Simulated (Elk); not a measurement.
# Dielectric function and optical constants of PbO2 (Plattnerite), part 2 of 2

Aim: the dielectric function of PbO2 (Plattnerite), and the optical constants that follow from it.

Elk 11.2.3 (patched build); DFT, LDA, all-electron APW+lo, Dirac cores, scalar-relativistic bands, independent-particle optical response without local fields.

So far. Step 2 (Ground state): There are states at the Fermi level within the smearing, so the occupations stay smeared and the carriers get a Drude term.

**3. Independent particles**

The spectrum is a sum over vertical transitions between filled and empty bands at the fixed density, so many empty bands are needed.

This step: DFT, LDA, all-electron APW+lo, Dirac cores, scalar-relativistic bands, independent-particle optical response without local fields (Elk 11.2.3 (patched build)).

The input, elk.in:

```
tasks
  121

optcomp
  1 1
  3 3

intraband
  .true.

xctype
  3

nempty
  8

lorbcnd
  .true.

rgkmax
  7.0

swidth
  0.0055124

wplot
  400 100 0
  0.0 0.58799

sppath
  './'

avec
  9.368695208057 0.000000000000 0.000000000000
  0.000000000000 9.368695208057 0.000000000000
  0.000000000000 0.000000000000 6.402203137620

atoms
  2
  'Pb.in'
  2
  0.500000000000 0.500000000000 0.500000000000   0.000 0.000 0.000
  0.000000000000 0.000000000000 0.000000000000   0.000 0.000 0.000
  'O.in'
  4
  0.807200000000 0.192800000000 0.500000000000   0.000 0.000 0.000
  0.692800000000 0.692800000000 0.000000000000   0.000 0.000 0.000
  0.192800000000 0.807200000000 0.500000000000   0.000 0.000 0.000
  0.307200000000 0.307200000000 0.000000000000   0.000 0.000 0.000

ngridk
  5 5 7
```

On the command line:

```
$ OMP_NUM_THREADS=4 elk
```

Log:

```text
┌─────────────────────────────────┐
│ Elk code version 11.2.3 started │
└─────────────────────────────────┘

┌────────────────────┐
│ Current task : 121 │
└────────────────────┘
Info(checkmt): changed muffin-tin radius of species 1 (Pb) from   2.8000 to   2.4471
Info(checkmt): changed muffin-tin radius of species 2 (O) from   1.8000 to   1.5731

Info(findsymcrys): atomic basis shift (lattice) :
  0.5000000000      0.5000000000      0.5000000000
See GEOMETRY.OUT for new atomic positions

Info(dielectric):
 dielectric tensor written to EPSILON_ij.OUT
 optical conductivity written to SIGMA_ij.OUT
 plasma frequency written to PLASMA_ij.OUT
 for components
  i = 1, j = 1
  i = 3, j = 3

┌──────────────────┐
│ Elk code stopped │
└──────────────────┘
```

Elapsed: 3.2 s, on 4 threads of Arm Neoverse N1, shared host; peak memory 0.04 GiB.

Numbers from this step:

- Drude plasma energy, first axis: 1.506 eV

The Im ε has structure finer than the step of the table below, so its rows give means over 0.5 eV, whole bins alone (the curve runs from 0.32 to 16.0 eV). Peaks (eV: height): E ∥ x 0.88: 5.01, 1.56: 4.82, 4.28: 6.27, 5.60: 3.33, 6.72: 3.51, 7.68: 4.25, 8.44: 3.75; E ∥ z 0.92: 3.31, 2.32: 5.73, 3.72: 5.94, 5.20: 5.79, 5.64: 4.97, 7.04: 8.67, 7.88: 7.35.

Sum at mesh points, not converged in k. Im ε against photon energy; means over each step:

```
photon energy (eV)  E ∥ x  E ∥ z
               1.0   4.13   2.42
               1.5   3.61   2.37
               2.0   2.65   3.87
               2.5   2.44   4.38
               3.0   3.06   3.12
               3.5   3.93   4.42
               4.0   5.90   4.91
               4.5   5.72   4.71
               5.0   3.78   4.86
               5.5   2.87   4.58
               6.0   2.81   4.48
               6.5   2.87   5.31
               7.0   3.13   8.29
               7.5   3.79   6.50
               8.0   3.42   6.17
               8.5   3.30   4.18
               9.0   2.65   3.10
               9.5   2.18   1.88
              10.0   2.12   1.52
              10.5   2.32   1.91
              11.0   1.96   2.17
              11.5   1.79   2.36
              12.0   2.35   2.82
              12.5   2.72   2.22
              13.0   2.96   1.56
              13.5   2.73   1.87
              14.0   2.31   1.79
              14.5   2.11   1.51
              15.0   2.10   1.86
              15.5   1.71   1.66
```

Values under 1 per cm are given as 1; sum at mesh points, not converged in k. Absorption coefficient against photon energy:

```
photon energy (eV)  E ∥ x (1/cm)  E ∥ z (1/cm)
              1.00         96809         56062
              2.00         1.3e5         1.3e5
              3.00         2.0e5         2.1e5
              4.00         4.8e5         3.7e5
              5.00         5.7e5         5.1e5
              6.00         5.5e5         6.7e5
              7.00         6.3e5         1.2e6
              8.00         8.5e5         1.7e6
              9.00         8.9e5         1.4e6
             10.00         7.1e5         8.0e5
             11.00         8.1e5         8.8e5
             12.00         9.1e5         1.3e6
             13.00         1.3e6         1.1e6
             14.00         1.5e6         1.2e6
             15.00         1.5e6         1.3e6
```

The loss function −Im 1/ε at q → 0 has structure finer than the step of the table below, so its rows give means over 0.5 eV, whole bins alone (the curve runs from 0.32 to 16.0 eV). Peaks (eV: height): E ∥ x 0.52: 0.253, 5.24: 0.286, 9.44: 0.407, 10.96: 0.411, 14.32: 0.524, 15.60: 0.643; E ∥ z 0.40: 0.275, 9.96: 0.669, 11.56: 0.434, 13.12: 0.646, 14.36: 0.655, 15.68: 0.688.

Sum at mesh points, not converged in k. The loss function −Im 1/ε at q → 0 by energy loss; means over each step:

```
energy loss (eV)   E ∥ x   E ∥ z
             1.0  0.0962  0.0450
             1.5  0.0891  0.0349
             2.0  0.0900  0.0470
             2.5  0.0648  0.0913
             3.0  0.0778  0.0665
             3.5  0.0666  0.0660
             4.0   0.102  0.0963
             4.5   0.152   0.116
             5.0   0.233   0.103
             5.5   0.220   0.129
             6.0   0.223   0.130
             6.5   0.173  0.0968
             7.0   0.199   0.103
             7.5   0.182   0.155
             8.0   0.251   0.157
             8.5   0.274   0.218
             9.0   0.339   0.284
             9.5   0.373   0.466
            10.0   0.330   0.623
            10.5   0.333   0.439
            11.0   0.382   0.383
            11.5   0.309   0.386
            12.0   0.268   0.333
            12.5   0.269   0.454
            13.0   0.303   0.622
            13.5   0.353   0.492
            14.0   0.430   0.552
            14.5   0.448   0.620
            15.0   0.477   0.495
            15.5   0.582   0.607
```

The reflectivity at normal incidence has structure finer than the step of the table below, so its rows give means over 0.5 eV, whole bins alone (the curve runs from 0.32 to 16.0 eV). Peaks (eV: height): E ∥ x 0.88: 25.0, 1.52: 24.3, 4.60: 27.8, 7.72: 22.2, 8.48: 21.7, 13.72: 19.8, 14.84: 20.5; E ∥ z 2.28: 27.6, 3.68: 27.6, 5.20: 26.2, 7.36: 38.9, 8.04: 42.5, 8.56: 39.5, 9.40: 38.8.

Sum at mesh points, not converged in k. The reflectivity at normal incidence by photon energy; means over each step:

```
photon energy (eV)  E ∥ x (%)  E ∥ z (%)
               1.0       22.1       21.9
               1.5       21.1       23.8
               2.0       17.6       26.3
               2.5       19.0       22.9
               3.0       20.0       21.3
               3.5       23.7       25.2
               4.0       26.8       24.2
               4.5       27.3       23.0
               5.0       20.7       23.9
               5.5       15.1       22.4
               6.0       14.8       22.0
               6.5       15.2       25.2
               7.0       16.3       34.1
               7.5       19.4       34.0
               8.0       19.1       38.9
               8.5       19.6       37.3
               9.0       16.5       35.0
               9.5       13.1       32.3
              10.0       11.6       14.9
              10.5       13.1       12.1
              11.0       11.3       13.2
              11.5       9.27       15.7
              12.0       12.4       19.3
              12.5       14.7       24.0
              13.0       17.9       15.6
              13.5       19.0       13.7
              14.0       19.0       16.6
              14.5       15.5       13.2
              15.0       19.2       14.1
              15.5       17.3       17.6
```

Optical constants at common wavelengths, from n + ik = √ε:

```
wavelength (nm)   n x    k x  R (%) x   1/α x   n z    k z  R (%) z   1/α z
           1550  2.62  0.796     23.8  155 nm  2.79  0.405     23.2  304 nm
           1064  2.23  0.749     18.9  113 nm  2.60  0.350     20.6  242 nm
            800  2.51  0.948     24.1   67 nm  2.93  0.521     25.4  122 nm
            405  2.38  0.658     19.8   49 nm  2.56  0.717     22.3   45 nm
            365  2.63  0.605     22.4   48 nm  2.74  0.702     24.3   41 nm
            248  1.68  1.126     20.5   18 nm  2.51  1.009     24.7   20 nm
            193  1.83  0.708     14.0   22 nm  2.49  0.982     24.2   16 nm
```

In reflection the computed colour is grey: x = 0.321, y = 0.340, luminous reflectivity 22 %.

**4. Results**

```json
{
  "Drude plasma energy, first axis": "1.51 eV"
}
```

**Reading.** At this level (LDA, independent particles) PbO2 is a semimetal or has a tiny gap, with few carriers whose number hangs on mesh and smearing, and a Drude plasma energy of 1.5 eV along x and 1.2 eV along z. The mesh is too coarse to trust the carriers' weight, the reflectivity or the colour to better than tens of per cent. Along x the bare Drude plasma energy is 1.5 eV; Re ε first rises through zero at 0.49 eV, far lower, because interband transitions screen the carriers. Im ε is 4.2 there, so the loss peak at that energy is weak. In reflection the computed colour is grey: x = 0.321, y = 0.340, luminous reflectivity 22 %. The carriers' damping of 0.15 eV is typed, not computed; at 0.8 eV the carriers give 15 % of Im ε along the first axis; the rest comes from the sum over bands, which at low energy also holds close bands and the noise of the mesh. Spin-orbit coupling is left out although heavy atoms are present. The sum runs over mesh points 0.26 Å⁻¹ apart with no interpolation, so peaks are partly noise of the mesh, and the Drude plasma energy, a sum over the Fermi surface, isn't converged.

[Machine, clock and banner lines and Python warnings are left out of the logs.]

[Logs are printed without paths, hosts, clocks, repeated set-up lines and the standing remarks that a program may print on its own settings, such as how far it seeks lower states.]

[Hosts, paths, dates, database ids (printed as entryN), source tags and the programs' standing remarks are cut or masked in the printed files.]
